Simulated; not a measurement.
# MgTl (Pm-3m): heat capacity C_V against temperature, fitted and tested on a withheld row

The database entry behind the starting cell differs from later determinations by our own check (0.1 to 0.3 % short, probably kX units), so it need not match the best structure at ambient conditions.

System: MgTl (Pm-3m), 1 Mg and 1 Tl in the cell. Cell as run: a = 3.622, b = 3.622, c = 3.622 Å, angles 90.0, 90.0, 90.0°, 2 atoms. From the study “Lattice dynamics of MgTl (Pm-3m)”.

Method: DFT PBEsol, scalar-relativistic, plane waves, PAW. Settings shared by all rows: cutoff 420 eV, 12×12×12 k-mesh, 4×4×4 q-mesh, Methfessel-Paxton occupations, smearing width 0.15 eV. The program's warnings: eigensolver not converged. The phonon runs are without spin polarisation, although the cell has an odd electron count. Spin-orbit coupling is left out, which can matter for the heavy elements here. A phonon run warned that its eigensolver left some bands unconverged in a pass. These are harmonic frequencies at zero temperature: anharmonic shifts, linewidths and thermal expansion are left out.

Harmonic thermodynamic functions per atom, from the density of states. Interpolated from a 4×4×4 q mesh.

The table, with one value held back:

| temperature (K) | heat capacity C_V (J/mol-atom/K) |
| --- | --- |
| 0 | 0.00 |
| 50 | 13.85 |
| 100 | 20.47 |
| 200 | 23.64 |
| 300 | 24.34 |
| 400 | 24.60 |
| 500 | ? |
| 600 | 24.79 |
| 700 | 24.83 |
| 800 | 24.86 |
| 900 | 24.87 |
| 1000 | 24.89 |

Q: What heat capacity C_V should the row at temperature = 500 K hold? Fit a suitable law to the other rows.

**Law.** At high temperature the harmonic heat capacity approaches 3R as C_V = 3R (1 − Θ²/20T² + b/T⁴), a parabola in 1/T², with Θ the second-moment Debye temperature. Only rows above 0.85 × 3R are used. In symbols, C_V = c0 + c1 w + c2 w², w = 10⁴/T², with heat capacity C_V in J/mol-atom/K.

**Fit.** Least squares on 8 rows gives c0 = 24.9441, c1 = -5.6072 and c2 = 1.5626.

```
temperature (K)         w  computed     fit  computed − fit
            200      0.25     23.64  23.640           0.000
            300   0.11111     24.34  24.340           0.000
            400    0.0625     24.60  24.600           0.000
            600  0.027778     24.79  24.790           0.000
            700  0.020408     24.83  24.830           0.000
            800  0.015625     24.86  24.857           0.003
            900  0.012346     24.87  24.875          -0.005
           1000      0.01     24.89  24.888           0.002
```

The intercept, 24.94, stands against 3R = 24.94 J/(mol K). From the linear term, Θ = √(−20 × 10⁴ c1 / c0) = 212 K.

**Prediction.** At temperature = 500 K, w = 0.04, so the law predicts 24.722 J/mol-atom/K. The computed value is 24.72 J/mol-atom/K, within one unit of its last digit of the prediction. The row lies between fitted rows, so this is an interpolation. The miss is of the size of the rounding of the printed values.

Run time: 4.7 min on 4 threads of Arm Neoverse V2, shared host (DFPT phonons, PBEsol, MgTl, 2 atoms, k-mesh 12×12×12, cutoff 420 eV, q-mesh 4×4×4).

[Logs are printed without paths, hosts, clocks, repeated set-up lines and the standing remarks that a program may print on its own settings, such as how far it seeks lower states.]

[Hosts, paths, dates, database ids (printed as entryN), source tags and the programs' standing remarks are cut or masked in the printed files.]
